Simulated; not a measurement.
# Effective band structure of DyAl3, part 3 of 3

Wanted: the spectral function A(k,E) of DyAl3 along the parent's path. Spin–orbit coupling is left out of the bands unless a step names it.

DFT, LDA+U, plane-wave PAW, default files, scalar-relativistic (the session's first sound run).

So far. Step 2 (Unfolding onto the small cell): At this lattice the functional leaves a pressure of -5.0 GPa, which narrows the bands against the functional's own equilibrium. At the Fermi level the DOS is 2.55 states/eV a cell, and on the broadened curves Dy 5d holds 47 % of the total there.

In doubt: a part-filled 4f shell, where there is one, can sit in one of many states, so energies may not be the lowest and differences between runs may mislead.

## (3) With PBEsol

This step: DFT, PBEsol+U, plane-wave PAW, default files, scalar-relativistic.

The run is repeated with PBEsol on the same cell, to see how much the levels hang on the functional.

Contents of input.yaml:

```yaml
crystal:
  lattice:
    - [-2.093309, 2.093309, 4.593992]
    - [2.093309, -2.093309, 4.593992]
    - [2.093309, 2.093309, -4.593992]
  atoms:
    - { symbol: Dy, position: [0.0, 0.0, 0.0], spin: 5.0 }
    - { symbol: Al, position: [0.25, 0.75, 0.5] }
    - { symbol: Al, position: [0.75, 0.25, 0.5] }
    - { symbol: Al, position: [0.5, 0.5, 0.0] }
magnetization:
  spin_polarized: true
kpoints:
  mp_grid: { grid: [12, 12, 12] }
scf:
  occupations: { method: fermi_dirac, width: 0.05 }
  n_extra_bands: 10
hamiltonian:
  xc: pbesol
  pseudopotentials: { kind: paw }
  hubbard: [{ species: Dy, l: f, u_eff: 6 }]
output:
  forces: true
  stress: true
  eigenstates:
    kpoints:
      - [0.0, 0.0, 0.0]
      - [0.04035767, -0.04035767, 0.04035767]
      - [0.08071533, -0.08071533, 0.08071533]
      - [0.121073, -0.121073, 0.121073]
      - [0.16143067, -0.16143067, 0.16143067]
      - [0.20178833, -0.20178833, 0.20178833]
      # [... 46 more points ...]
      - [0.40357667, -0.40357667, -0.43499267]
      - [0.44393433, -0.44393433, -0.47535033]
    e_range: [-9.0, 4.0]
    unfold: { supercell_matrix: [[2, 0, -1], [0, 2, -1], [-1, -1, 2]] }
```

Started as:

```
> dft run input.yaml --threads 4 --pin off --max-ram 10240MiB --backend cpu --events-out ev --progress --plain --runs-dir out
```

Numbers of over 12 decimals in the logs are rounded to 6 here.

Log:

```text
[...]
Crystal: 4 atoms, lattice volume = 80.522 Å³
Basis set: ecut = 420 eV, 1555 PW (Γ), exchange–correlation on 80×80×80 points (8 copies of the dense FFT grid, shifted against one another)
Bands: 25, of which v1, the nominal top of the filled ones, is band 15 counted from 1 (14 counted from 0)
Symmetry: 16 space group operations
[...]
k-points: 163 of 1728
[...]
SCF iter   1: F=—  HF=-12070.054986 eV  |F-HF|=—  |Δ(HF+E_count)|=         —  Δρ=5.77e-2 (↑1.50e-2 ↓5.77e-2)  dr2=2.14e0  dr2_m=5.89e-1  M=5.176 μB ∫|m|=5.195 μB  β_m=0.30  ethr=3.10e-3  ⟨swp⟩=6.2  Hψ=42156  notcnv=0  defer=41
[...]
SCF iter   7: F=-12070.478095 eV  HF=-12070.478095 eV  |F-HF|=2.18e-8  |Δ(HF+E_count)|=   2.18e-6  Δρ=4.68e-6 (↑4.68e-6 ↓3.04e-6)  dr2=3.07e-8  dr2_m=3.75e-9  M=5.263 μB ∫|m|=5.307 μB  ethr=3.45e-10  ⟨swp⟩=8.2  Hψ=44281  notcnv=0
SCF 1 converged in 7 iterations: F = -12070.478095 eV  dr2 = 3.07e-8
[...]
NSCF: frozen V_eff on 54 k-points
SCF converged after 14 iterations (7 of them in the search for the orbital order of the open f shells)
Magnetization: 5.2632 μB (17.1316 up, 11.8684 down)
Absolute magnetization: 5.3048 μB (∫|ρ↑−ρ↓|, with the PAW one-centre terms)
[...]
Per-site moments (μB) at R_I (Å): [(5.101311, 1.221159), (0.010275, 1.221159), (0.010275, 1.221159), (-0.00261514, 1.221159)]
Free energy (F): -12070.478095 eV
[...]
Internal energy: -12070.458963 eV  (E = F + TS)
E sigma→0 (E₀):  -12070.468529 eV
Entropy (-TS):   -0.019132 eV (-4.783 meV/atom)
Fermi energy:    9.162679 eV
[...]
--- Stress (GPa, compression-positive) ---
       -3.070688      -0.000000       0.000000
       -0.000000      -3.070688      -0.000000
        0.000000      -0.000000      -2.984817
  P = ⅓ Tr σ = -3.0421 GPa (-30.421 kbar)
--- Band table (eV; the first three rows and the last of 326) ---
  k-point 0 ↑: bands = [... 11 lower, 1.9425, 6.3128, 7.4151, 7.9215, 8.0087, 8.0087, 9.9091, 11.0700, ... 6 higher]
  k-point 1 ↑: bands = [... 11 lower, 1.9431, 6.4365, 7.0966, 7.4233, 7.8449, 8.3305, 9.8416, 10.6858, ... 6 higher]
  k-point 2 ↑: bands = [... 11 lower, 1.9447, 6.5372, 6.6991, 6.7377, 7.6938, 8.5443, 8.6680, 11.9763, ... 6 higher]
  k-point 162 ↓: bands = [... 11 lower, 9.6066, 10.7286, 11.1981, 11.1981, 11.2580, 11.2580, 11.5458, 11.5735, ... 6 higher]
Occupation matrices written to <dir>
```

It took 32 s on 4 threads of Intel Xeon Platinum 8488C (Sapphire Rapids), shared host; peak memory 1.1 GiB.

This step gave:

| Quantity | Value |
| --- | --- |
| free energy | -12070.4781 eV |
| energy at zero smearing | -12070.4685 eV |
| smearing term TS | 0.01913 eV |
| Fermi energy | 9.163 eV |
| magnetization | 5.263 μB |
| absolute magnetization | 5.305 μB |
| site moments | 5.101, 0.01027, 0.01027, -0.002615 μB |
| pressure | -3.042 GPa |

A(k,E), total, spin up over k along the path and E. Zero: Fermi level.

Ten even steps from '0' (0.01 eV⁻¹) to '9' (2.15 eV⁻¹), each cell a mean:
```
000210011012332000100110111010
100120001003101211000110011110
000023100001000011110001012110
000015431110000000000000112314
000011111110000000000000000031
000000121000000000000000000221
000000113100000000002000023511
000000344332110000001100027544
000000135531000000000101254342
000000000112100000000132220000
000000210000000000000212210002
000000100310000000000121100000
000002000120000000000000200000
000001000011000000000002000000
000010000001000000000121000000
000010000000000000000200000000
000020000001200000001100000000
000110000000210000002000000000
001311100000131000022000000011
335433333333354333353333333333
346333333333337433653333333333
796555555555555978855555555555
```
Columns: k along the path (Å⁻¹) from 0 to 6.52 (not evenly spaced); rows upwards: E (eV) from -8.7 to 3.59.

Peaks of A(k,E) at the labelled points: for each region the eleven nearest the zero at most, each over 6 % of that point's highest, and the highest may be left out; weight and spread sum the levels within three half widths or 0.3 eV, so near peaks share levels. Peaks of the spectral function, the first 40 of 58 rows:

```
point  weight on  E (eV)  A (1/eV)  weight near the peak  rms spread of levels (eV)
    Γ      total   -8.38     2.278                 3.061                      0.274
    Γ      total   -7.22     1.132                 0.488                          0
    Γ      total    -4.5     1.036                 0.482                          0
    Γ      total   -1.14     0.242                 0.148                      0.111
    Γ      total    1.64     1.001                 0.712                      0.162
    Γ      total    1.98     1.264                 1.479                      0.304
    Γ      total    2.42     2.125                 1.489                      0.216
    X      total   -8.36     1.852                 1.245                      0.139
    X      total   -7.22     1.223                 0.558                      0.039
    X      total    -6.6      0.39                 0.154                      0.054
    X      total   -4.52     1.098                 0.506                          0
    X      total   -2.18     1.573                 1.029                      0.101
    X      total   -2.06     1.587                 1.029                      0.101
    X      total   -0.66      3.42                 1.624                      0.028
    X      total    0.22     1.209                 0.814                      0.156
    X      total     0.5     1.152                 0.814                      0.156
    X      total    1.62     2.541                 1.613                      0.208
    X      total    2.08     3.161                 1.875                       0.15
    U      total   -4.52      1.12                 0.661                      0.101
    U      total   -3.28     0.744                 0.388                      0.067
    U      total    -0.9     4.332                 2.801                      0.126
    U      total   -0.02     1.359                 0.868                      0.133
    U      total    0.22     1.329                 0.868                      0.133
    U      total    1.26     1.302                 0.604                      0.096
    U      total    1.74     1.047                 1.094                      0.299
    U      total       2     1.346                 1.022                      0.233
    U      total    2.42     1.203                 0.872                      0.222
    U      total    3.06     0.848                 0.602                       0.26
    U      total    3.44     0.598                 0.478                      0.187
    K      total   -8.36     1.866                 1.245                      0.139
    K      total   -7.24     1.224                 0.611                      0.076
    K      total   -4.54     1.096                 0.525                      0.035
    K      total   -2.68     2.394                  1.47                        0.1
    K      total    -1.1     2.625                 1.674                      0.116
    K      total   -1.02      2.63                 1.674                      0.116
    K      total    -0.4     1.889                 1.087                      0.092
    K      total    1.76     2.334                  1.24                      0.081
    K      total    2.28     1.404                 1.047                      0.204
    K      total    3.22     0.332                 0.174                      0.195
    L      total   -5.36       0.7                 0.285                      0.026
```

The cell carries a net spin moment of 5.26 μB and an absolute one of 5.30 μB. At -3.0 GPa the cell is away from the equilibrium volume of this level: left free, it would shrink.

## (4) Results

| Property | Result |
| --- | --- |
| least gap of the main run, on its meshes and path | under 0.05 eV or none |
| weight of the stored levels near the edges (6 eV each way at most) held by levels of under half a state | 70 %, in 21.1 levels a point |
| strongest listed peak within 13 eV of the zero, at 1486.7 eV | 8.2 eV binding, mostly Dy 4f |
| strongest listed peak within 13 eV of the zero, at 21.2 eV | 0.8 eV binding, mostly Dy 5d |
| Dy 4f centre of the filled part | -7.19 eV (9.0 states an atom) |

**Reading.** In DyAl3, 1 % of the unfolded weight of the stored levels near the edges (6 eV each way at most) lies in levels of weight 0.8 or more, which follow one band of the small cell, and 70 % in levels under 0.5; close or degenerate levels can share a band's weight without a visible splitting, and the cell has no clear gap on its mesh. At 21.2 eV the valence spectrum has its highest listed peaks within 10.8 eV at 0.8 eV (Dy 5d), 4.5 eV (Dy 5d) and 8.2 eV (Dy 4f). At 1486.7 eV the valence spectrum has its highest listed peaks within 13 eV at 4.5 eV (Dy 4f) and 8.2 eV (Dy 4f). The shell named is the one with most of the intensity, cross sections included, not always the one with most states there. The state is magnetic, reached from one typed start; no other magnetic start was tried. The structure comes from a computed Materials Project entry, not from a measurement. Band theory can't give the multiplets or the screened and unscreened peaks that open f shells show in photoemission, so the f part is a rough guide. Spin–orbit coupling is left out, which matters for the heavy atoms here. The small cell is a construct: the lattice that results if the sites told apart by the superstructure are taken as alike. No such crystal need exist. Point labels of the unfolded spectra are those of the small cell's ideal zone; band tables of other cells use their own zones, and a strained cell shifts the points a little. In an ordered cell, fractional weights come from the new period, which folds the small cell's bands onto each other and mixes them.

[Logs are printed without paths, hosts, clocks, repeated set-up lines and the standing remarks that a program may print on its own settings, such as how far it seeks lower states.]

[Hosts, paths, dates, database ids (printed as entryN), source tags and the programs' standing remarks are cut or masked in the printed files.]

[Maps of the electrostatic potential energy from the program leave out the sawtooth potential of an applied field or a dipole correction, so their vacuum need not be flat; work functions include it.]
